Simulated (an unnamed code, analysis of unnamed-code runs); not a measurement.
# Charge state 0 of N_C in SiC (F-43m)

How does the lattice of SiC (F-43m) respond to N_C at charge 0, and which states lie at the filling edge? The model is a cell of 54 host atoms with 1 C taken out and 1 N put in.

Calculated with the unnamed code; plane-wave PAW DFT, PBE; relaxation and single points of a defect supercell.

**1. The structure**

The cell holds 54 atoms: 27 Si, 26 C and 1 N. Its edges and angles: a = 9.290 Å, b = 9.290 Å, c = 9.290 Å, α = 60.0°, β = 60.0°, γ = 60.0°. It derives from SiC (space group F-43m). Nearest the centre at fractional (0.417, 0.417, 0.417): N28 at 0.00 Å, Si27 at 1.90 Å, Si29 at 1.90 Å, Si33 at 1.90 Å, Si45 at 1.90 Å, C16 at 3.10 Å, C24 at 3.10 Å, C12 at 3.10 Å.

Structure file:

```xyz
54
Lattice="0.0000 6.5691 6.5691 6.5691 0.0000 6.5691 6.5691 6.5691 0.0000" Properties=species:S:1:pos:R:3 pbc="T T T"
Si    0.0000    0.0000    0.0000
C     1.0948    1.0948    1.0948
Si    2.1897    2.1897    0.0000
C     3.2845    3.2845    1.0948
Si    4.3794    4.3794    0.0000
C     5.4742    5.4742    1.0948
Si    2.1897    0.0000    2.1897
C     3.2845    1.0948    3.2845
Si    4.3794    2.1897    2.1897
C     5.4742    3.2845    3.2845
Si    6.5691    4.3794    2.1897
C     7.6639    5.4742    3.2845
Si    4.3794    0.0000    4.3794
C     5.4742    1.0948    5.4742
Si    6.5691    2.1897    4.3794
C     7.6639    3.2845    5.4742
Si    8.7588    4.3794    4.3794
C     9.8536    5.4742    5.4742
Si    0.0000    2.1897    2.1897
C     1.0948    3.2845    3.2845
Si    2.1897    4.3794    2.1897
C     3.2845    5.4742    3.2845
Si    4.3794    6.5691    2.1897
C     5.4742    7.6639    3.2845
Si    2.1897    2.1897    4.3794
C     3.2845    3.2845    5.4742
Si    4.3794    4.3794    4.3794
N     5.4742    5.4742    5.4742
Si    6.5691    6.5691    4.3794
C     7.6639    7.6639    5.4742
Si    4.3794    2.1897    6.5691
C     5.4742    3.2845    7.6639
Si    6.5691    4.3794    6.5691
C     7.6639    5.4742    7.6639
Si    8.7588    6.5691    6.5691
C     9.8536    7.6639    7.6639
Si    0.0000    4.3794    4.3794
C     1.0948    5.4742    5.4742
Si    2.1897    6.5691    4.3794
C     3.2845    7.6639    5.4742
Si    4.3794    8.7588    4.3794
C     5.4742    9.8536    5.4742
Si    2.1897    4.3794    6.5691
C     3.2845    5.4742    7.6639
Si    4.3794    6.5691    6.5691
C     5.4742    7.6639    7.6639
Si    6.5691    8.7588    6.5691
C     7.6639    9.8536    7.6639
Si    4.3794    4.3794    8.7588
C     5.4742    5.4742    9.8536
Si    6.5691    6.5691    8.7588
C     7.6639    7.6639    9.8536
Si    8.7588    8.7588    8.7588
C     9.8536    9.8536    9.8536
```

Known beforehand: the electronic dielectric constant, 7.06, and the static one, 10.43, computed on the host (DFPT, PBEsol, on the r2SCAN cell), and a cell off the functional's own equilibrium shifts the ionic part.

The cell's shortest repeat is 9.3 Å.

The run is spin-polarised, with the moment locked to 1 μB.

**2. Geometry, PBE**

Random displacements of about 0.05 Å break the site symmetry at the start, so that the relaxation can reach a distorted minimum if there is one. Forces are taken at the zone centre alone. The electron count is odd, so at least one spin is unpaired; this run locks the moment at 1 μB.

q0_M1.relax_smeared/input.yaml

```yaml
crystal:
  lattice:
    - [0.0, 2.18969493, 2.18969493]
    - [2.18969493, 0.0, 2.18969493]
    - [2.18969493, 2.18969493, 0.0]
  atoms:
    - { symbol: Si, position: [0.0, 0.0, 0.0] }
    - { symbol: C, position: [0.25, 0.25, 0.25] }
  supercell: [3, 3, 3]
  defects: [{ substitution: { at: 27, symbol: "N" } }]
basis:
  ecutwfc: 420
  xc_grid: 2
hamiltonian:
  xc: pbe
  pseudopotentials: { kind: paw, paw: { folder: soft_1 } }
kpoints:
  mp_grid: { grid: [1, 1, 1] }
magnetization:
  spin_polarized: true
  initial_magnetization: 1
  spin_locking: { lock_magnetization: hard }
scf:
  occupations: { method: fermi_dirac, width: 0.01 }
  max_iter: 80
output:
  forces: true
  charged_corrections: { epsilon: 7.06, static_epsilon: 10.43 }
relax:
  f_tol: 0.01
  max_steps: 80
  random_displacement: { amplitude: 0.05, seed: 9415 }
checkpoint:
  write: "../q0_M1.relax_smeared.run"
  compress: false
  write_wavefunctions: true
  write_every: 100000
```

Started as:

```sh
dft run input.yaml --threads 4 --pin off --max-ram 7536MiB --backend cpu --events-out ev --progress --plain --runs-dir out
```

Numbers of over 12 decimals in the logs are rounded to 6 here.

The program printed:

```text
[... repeated set-up lines and file paths are left out, and long positions are rounded to six places ...]
Engine: dft, aarch64-unknown-linux-gnu
Pseudopotentials: kind: paw
Pseudopotential: Si, paw, valence charge 4, recommended cutoff 420 eV (normal), soft_1/Si.paw
Pseudopotential: C, paw, valence charge 4, recommended cutoff 420 eV (normal), soft_1/C.paw
Pseudopotential: N, paw, valence charge 5, recommended cutoff 420 eV (normal), soft_1/N.paw
Functional definition: PBE
  parameter kappa = 0.804
  parameter beta = 0.066725
  exchange = pbe_x(kappa = kappa, mu = beta*pi^2/3)
  correlation = pbe_c(beta = beta)
Crystal: 54 atoms, lattice volume = 566.950 Å³
Basis set: ecut = 420 eV, 11017 PW (Γ), exchange–correlation on 128×128×128 points (8 copies of the dense FFT grid, shifted against one another)
Bands: 163, of which v1, the nominal top of the filled ones, is band 109 counted from 1 (108 counted from 0)
Symmetry: 1 space group operations
k-points: 1
Non-local potential: Si, projectors of the file, l = 0: 2, l = 1: 2, l = 2: 1
Non-local potential: C, projectors of the file, l = 0: 2, l = 1: 2, l = 2: 1
Non-local potential: N, projectors of the file, l = 0: 2, l = 1: 2, l = 2: 1
PAW form: soft (Blöchl's): semilocal exchange-correlation on the pseudo side does not see the compensation charge
PAW one-centre angular grid: Si, 110 points (default); XC on 64 Gauss nodes
PAW one-centre angular grid: C, 110 points (default); XC on 64 Gauss nodes
PAW one-centre angular grid: N, 110 points (default); XC on 64 Gauss nodes
Initial density: superposition of atomic densities (chi_scale 0.1, normalization cell, long waves kept (reshape's long-wave potential 0.26 eV rms))
Starting moments: Σ|m| = 1 μB on 54 of 54 sites
Initial wavefunctions: pseudopotential atomic-orbital guess
Functional: x = pbe(κ = 0.804, μ = 0.219515), c = pbe(β = 0.066725)
SCF iter   1: F=—  HF=-24127.942795 eV  |F-HF|=—  |Δ(HF+E_count)|=         —  Δρ=7.84e-2 (↑7.70e-2 ↓7.84e-2)  dr2=1.80e2  dr2_m=1.01e-2  M=1.000 μB ∫|m|=1.000 μB  β_m=0.30  ethr=3.10e-3  ⟨swp⟩=6.0  Hψ=1410  notcnv=0  defer=60
preconditioner: auto → Resta (q_TF=auto, 2.325 Å⁻¹)  ε∞=4.3  [insulator: Δε(μ)=0.029 eV  Ē_g=12.580 eV  σ=0.010 eV  W_gap=0.62  n_scr=112 (ndim 8)  ℏωp=23.0 eV  f_vac=0.000  D(μ)=30.74/eV (n_scr^D=282)  ε∞_Penn≈4.3]
spin=Collinear: Resta preconditioning applied to the charge; magnetization (m = ρ↑ − ρ↓) channel mixes plain (no charge-response kernel on spin).
SCF iter   2: F=—  HF=-24088.123086 eV  |F-HF|=—  |Δ(HF+E_count)|=    3.98e1  Δρ=4.42e-2 (↑4.31e-2 ↓4.42e-2)  dr2=5.64e1  dr2_m=7.91e-3  M=1.000 μB ∫|m|=1.006 μB  β_m=0.48  ethr=3.10e-3  ⟨swp⟩=3.0  Hψ=618  notcnv=0  defer=94
SCF iter   3: F=—  HF=-24071.670785 eV  |F-HF|=—  |Δ(HF+E_count)|=    1.65e1  Δρ=1.24e-2 (↑1.23e-2 ↓1.24e-2)  dr2=2.31e0  dr2_m=8.37e-3  M=1.000 μB ∫|m|=1.132 μB  β_m=0.71  ethr=3.10e-3  ⟨swp⟩=4.5  Hψ=570  notcnv=0  defer=90
SCF iter   4: F=—  HF=-24071.510641 eV  |F-HF|=—  |Δ(HF+E_count)|=   1.60e-1  Δρ=2.36e-3 (↑2.36e-3 ↓2.23e-3)  dr2=1.16e-1  dr2_m=6.01e-4  M=1.000 μB ∫|m|=1.188 μB  β_m=0.71  ethr=1.07e-3  ⟨swp⟩=3.5  Hψ=609  notcnv=0  defer=94
SCF iter   5: F=—  HF=-24071.523419 eV  |F-HF|=—  |Δ(HF+E_count)|=   1.28e-2  Δρ=6.90e-4 (↑6.90e-4 ↓6.58e-4)  dr2=8.27e-3  dr2_m=1.59e-4  M=1.000 μB ∫|m|=1.203 μB  β_m=0.86  ethr=5.32e-5  ⟨swp⟩=4.0  Hψ=447  notcnv=0  defer=94
SCF iter   6: F=—  HF=-24071.529845 eV  |F-HF|=—  |Δ(HF+E_count)|=   6.43e-3  Δρ=2.34e-4 (↑2.34e-4 ↓2.09e-4)  dr2=1.09e-3  dr2_m=1.24e-5  M=1.000 μB ∫|m|=1.206 μB  β_m=0.84  ethr=3.81e-6  ⟨swp⟩=2.5  Hψ=467  notcnv=0  defer=94
SCF iter   7: F=—  HF=-24071.530519 eV  |F-HF|=—  |Δ(HF+E_count)|=   6.74e-4  Δρ=6.69e-5 (↑6.69e-5 ↓6.48e-5)  dr2=9.17e-5  dr2_m=9.03e-7  M=1.000 μB ∫|m|=1.207 μB  β_m=0.84  ethr=5.01e-7  ⟨swp⟩=2.0  Hψ=544  notcnv=0  defer=94
SCF iter   8: F=—  HF=-24071.530527 eV  |F-HF|=—  |Δ(HF+E_count)|=   8.47e-6  Δρ=2.99e-5 (↑2.99e-5 ↓2.38e-5)  dr2=1.54e-5  dr2_m=2.36e-7  M=1.000 μB ∫|m|=1.207 μB  β_m=0.77  ethr=4.23e-8  ⟨swp⟩=2.0  Hψ=449  notcnv=0  defer=94
SCF iter   9: F=—  HF=-24071.530527 eV  |F-HF|=—  |Δ(HF+E_count)|=   5.68e-7  Δρ=7.42e-6 (↑7.42e-6 ↓6.48e-6)  dr2=1.02e-6  dr2_m=5.13e-8  M=1.000 μB ∫|m|=1.207 μB  β_m=0.81  ethr=1.15e-9  ⟨swp⟩=3.0  Hψ=1147  notcnv=0
SCF iter  10: F=—  HF=-24071.530527 eV  |F-HF|=—  |Δ(HF+E_count)|=   3.80e-7  Δρ=2.65e-6 (↑2.65e-6 ↓1.66e-6)  dr2=1.20e-7  dr2_m=6.80e-9  M=1.000 μB ∫|m|=1.207 μB  β_m=0.91  ethr=4.69e-10  ⟨swp⟩=3.5  Hψ=770  notcnv=0
SCF iter  11: F=-24071.530527 eV  HF=-24071.530527 eV  |F-HF|=1.09e-8  |Δ(HF+E_count)|=   5.34e-8  Δρ=8.96e-7 (↑8.96e-7 ↓7.91e-7)  dr2=2.02e-8  dr2_m=2.67e-10  M=1.000 μB ∫|m|=1.206 μB  ethr=5.54e-11  ⟨swp⟩=3.0  Hψ=677  notcnv=0
SCF 1 converged in 11 iterations: F = -24071.530527 eV  dr2 = 2.02e-8
  greatest PAW one-centre occupation: 0.819 electrons in one spin orbital (limit 2), on the N atom at site 27 (counted from 0), in its partial waves of l = 0
relax step   1: F+E_penalty+E_count = -24071.53052718 eV  Δ(F+E_penalty+E_count) = +0.000e0 eV  max|allowed force component| = 2.041e0 eV/Å  Δτ_max = 0.0000 Å  (11 SCF iters, dr2 threshold 2.50e-6 eV, accepted)
[... the SCF cycles and remarks between the steps are left out from here to the last step ...]
relax step   2: F+E_penalty+E_count = -24072.79891776 eV  Δ(F+E_penalty+E_count) = -1.268e0 eV  max|allowed force component| = 1.150e0 eV/Å  Δτ_max = 0.0571 Å  (6 SCF iters, dr2 threshold 1.00e-4 eV, accepted)
relax step   3: F+E_penalty+E_count = -24073.32389502 eV  Δ(F+E_penalty+E_count) = -5.250e-1 eV  max|allowed force component| = 7.339e-2 eV/Å  Δτ_max = 0.0451 Å  (6 SCF iters, dr2 threshold 8.27e-5 eV, accepted)
relax step   4: F+E_penalty+E_count = -24073.32657522 eV  Δ(F+E_penalty+E_count) = -2.680e-3 eV  max|allowed force component| = 9.811e-3 eV/Å  Δτ_max = 0.0053 Å  (7 SCF iters, dr2 threshold 3.37e-7 eV, accepted)
iter 1 solved again at ethr=4.85e-12 eV; its pass at ethr=3.10e-3 eV (dr2=1.05e-8 eV) is discarded
SCF iter   1: F=—  HF=-24073.326575 eV  |F-HF|=—  |Δ(HF+E_count)|=         —  Δρ=6.85e-7 (↑6.42e-7 ↓6.85e-7)  dr2=1.05e-8  dr2_m=6.52e-11  M=1.000 μB ∫|m|=1.223 μB  β_m=0.30  ethr=4.85e-12  ⟨swp⟩=1.0  Hψ=910  notcnv=0  defer=94
SCF iter   2: F=-24073.326575 eV  HF=-24073.326575 eV  |F-HF|=3.64e-12  |Δ(HF+E_count)|=  4.80e-10  Δρ=4.46e-7 (↑4.00e-7 ↓4.46e-7)  dr2=4.02e-9  dr2_m=3.97e-11  M=1.000 μB ∫|m|=1.223 μB  ethr=4.85e-12  ⟨swp⟩=3.0  Hψ=581  notcnv=0
SCF 5 converged in 2 iterations: F = -24073.326575 eV  dr2 = 4.02e-9
relax step   5: F+E_penalty+E_count = -24073.32657523 eV  Δ(F+E_penalty+E_count) = -3.027e-9 eV  max|allowed force component| = 9.817e-3 eV/Å  Δτ_max = 0.0000 Å  (2 SCF iters, accepted)
NSCF: frozen V_eff on 1 k-points
the band table was solved once a step of the walk had ended and its energy, with any forces and stress, was formed, with the checks that follow a solve (1701 applications of the Hamiltonian). They found nothing against the state; [...]
SCF converged after 2 iterations
Magnetization: 1.0000 μB (109.0000 up, 108.0000 down)
Absolute magnetization: 1.2268 μB (∫|ρ↑−ρ↓|, with the PAW one-centre terms)
Spin contamination: 0.0018 ħ² per cell (⟨S²⟩ above its minimum at these occupations)
Per-site moments (μB) at R_I (Å): [(0.00429729, 0.780555), (0.00126568, 0.781008), (0.00634666, 0.781056), [... 51 left out ...]
Free energy (F): -24073.326575 eV
Harris-Foulkes:  -24073.326575 eV  (|F-HF|=3.64e-12)
Internal energy: -24073.326575 eV  (E = F + TS)
E sigma→0 (E₀):  -24073.326575 eV
Fermi energy:    11.535060 (↑ 11.652851, ↓ 10.539289) eV
--- Per-component energies (eV) ---
  E_band       = 773.570419
  E_kinetic    = 3666.823336
  E_local      = -2752.253682  (includes V_loc(G=0)·N_el)
  E_nonlocal   = 1210.892425
  E_hartree    = 930.165113
  E_xc         = -2857.211166
  E_vxc        = -2942.150482  (∫ρ·V_xc dr)
  E_paw        = -16545.688219  (= ΣΔE_a)
  E_vpaw       = -270.073584  (= ΣTr[D̂ρ^β])
  E_aug_tail   = 0.002265  (compensation charges beyond the density's cutoff)
  E_ewald      = -7726.056647
  E_smearing   = -0.000000  (= −TS)
  E_closure    = 0.000000  (closes the sum)
  Σ components = -24073.326575   (vs F -24073.326575, Δ=0.00e0)
--- Forces (eV/Å), atoms counted from 1 ---
  atom   1  Si    -0.00571982     0.00142349     0.00752714
  atom   2  C     -0.00005995    -0.00139861    -0.00131646
  [... 9 atoms left out ...]
  atom  12  C     -0.00182242     0.00148943     0.00156243
  [... 3 atoms left out ...]
  atom  16  C     -0.00177843    -0.00011360     0.00109293
  [... 7 atoms left out ...]
  atom  24  C     -0.00008801    -0.00218626     0.00216549
  [... 2 atoms left out ...]
  atom  27  Si    -0.00434257     0.00247591     0.00035692
  atom  28  N      0.00091817     0.00053210     0.00098940
  atom  29  Si     0.00160659    -0.00251180     0.00280263
  atom  30  C     -0.00131045    -0.00132336     0.00218516
  [... 1 atom left out ...]
  atom  32  C     -0.00011677     0.00055490    -0.00350238
  atom  33  Si     0.00419692    -0.00249998     0.00189209
  [... 11 atoms left out ...]
  atom  45  Si    -0.00407121    -0.00288177     0.00059393
  [... 9 atoms left out ...]
  max |Σ_I F_I| component: 6.25e-6 eV/Å
--- Band table (eV) ---
  k-point 0 ↑: bands = ["-6.7885", "-5.5641", "-3.8985", "-3.8978", [... 155 left out ...] "16.9388", "17.8527", "17.8529", "17.8546"]
  k-point 0 ↓: bands = ["-6.7170", "-5.5361", "-3.8722", "-3.8715", [... 155 left out ...] "16.9706", "17.9473", "17.9475", "17.9489"]
--- Relaxed structure (5 steps of the walk, 5 accepted, 0 SCFs on fresh bases) ---
  F+E_penalty+E_count = -24073.32657523 eV   max|allowed force component| = 9.817e-3 eV/Å
  atoms:
    - { symbol: Si, position: [-0.000398, -0.001438, -0.000218] }
    - { symbol: C, position: [0.083370, 0.082289, 0.083449] }
    [... 9 atoms left out ...]
    - { symbol: C, position: [0.084823, 0.415835, 0.749346] }
    [... 3 atoms left out ...]
    - { symbol: C, position: [0.084835, 0.748182, 0.416990] }
    [... 7 atoms left out ...]
    - { symbol: C, position: [0.416934, 0.083727, 0.749326] }
    [... 2 atoms left out ...]
    - { symbol: Si, position: [0.331902, 0.330921, 0.332056] }
    - { symbol: N, position: [0.416966, 0.415889, 0.417057] }
    - { symbol: Si, position: [0.331966, 0.330849, 0.672133] }
    - { symbol: C, position: [0.416915, 0.415828, 0.749356] }
    [... 1 atom left out ...]
    - { symbol: C, position: [0.416950, 0.748197, 0.084866] }
    - { symbol: Si, position: [0.332001, 0.670884, 0.332021] }
    [... 11 atoms left out ...]
    - { symbol: Si, position: [0.672025, 0.330904, 0.332062] }
    [... 9 atoms left out ...]
```

Run time: 26 s. Hardware: 4 threads of Arm Neoverse V1, shared host; peak memory 0.89 GiB.

Step by step:

```tsv
step	energy less that of the first step (eV)	largest force component (eV/Å)
1	0.0000	2.0412
2	-1.2684	1.1505
3	-1.7934	0.0734
4	-1.7960	0.0098
5	-1.7960	0.0098
```

The atoms that moved most (Å, from the sites as typed, ahead of the random displacement, the mean shift of all atoms taken out):

```tsv
atom	dx	dy	dz	length
Si29	0.022	0.022	-0.022	0.039
Si27	-0.022	-0.022	-0.022	0.038
Si45	-0.022	0.022	0.022	0.038
Si33	0.022	-0.022	0.022	0.038
Si37	-0.009	0.009	0.009	0.015
Si5	0.009	0.009	-0.009	0.015
Si1	-0.008	-0.009	-0.009	0.015
Si13	0.009	-0.009	0.009	0.015
```

The largest force component ends at 0.0098 eV/Å, within the tolerance of 0.01 eV/Å. The energy fell by 1.80 eV, counted from the randomly displaced start.

Neighbours of N28 at the end:

```tsv
atom	distance (Å)
Si33	1.934
Si27	1.935
Si45	1.935
Si29	1.935
C22	3.086
C40	3.086
C16	3.086
C26	3.086
C34	3.086
C12	3.086
C24	3.086
C44	3.086
C46	3.086
C10	3.086
C30	3.087
C32	3.087
```

(Continued in part 2 of 2.)

[Logs are printed without paths, hosts, clocks, repeated set-up lines and the standing remarks that a program may print on its own settings, such as how far it seeks lower states.]

[Hosts, paths, dates, database ids (printed as entryN), source tags and the programs' standing remarks are cut or masked in the printed files.]

[A defect's name tells the site on which it was built; relaxed atoms can leave that site.]

[For some hosts the program warned that the k-mesh of the response run may be too coarse for force constants and the static dielectric constant; such warnings are not shown here.]
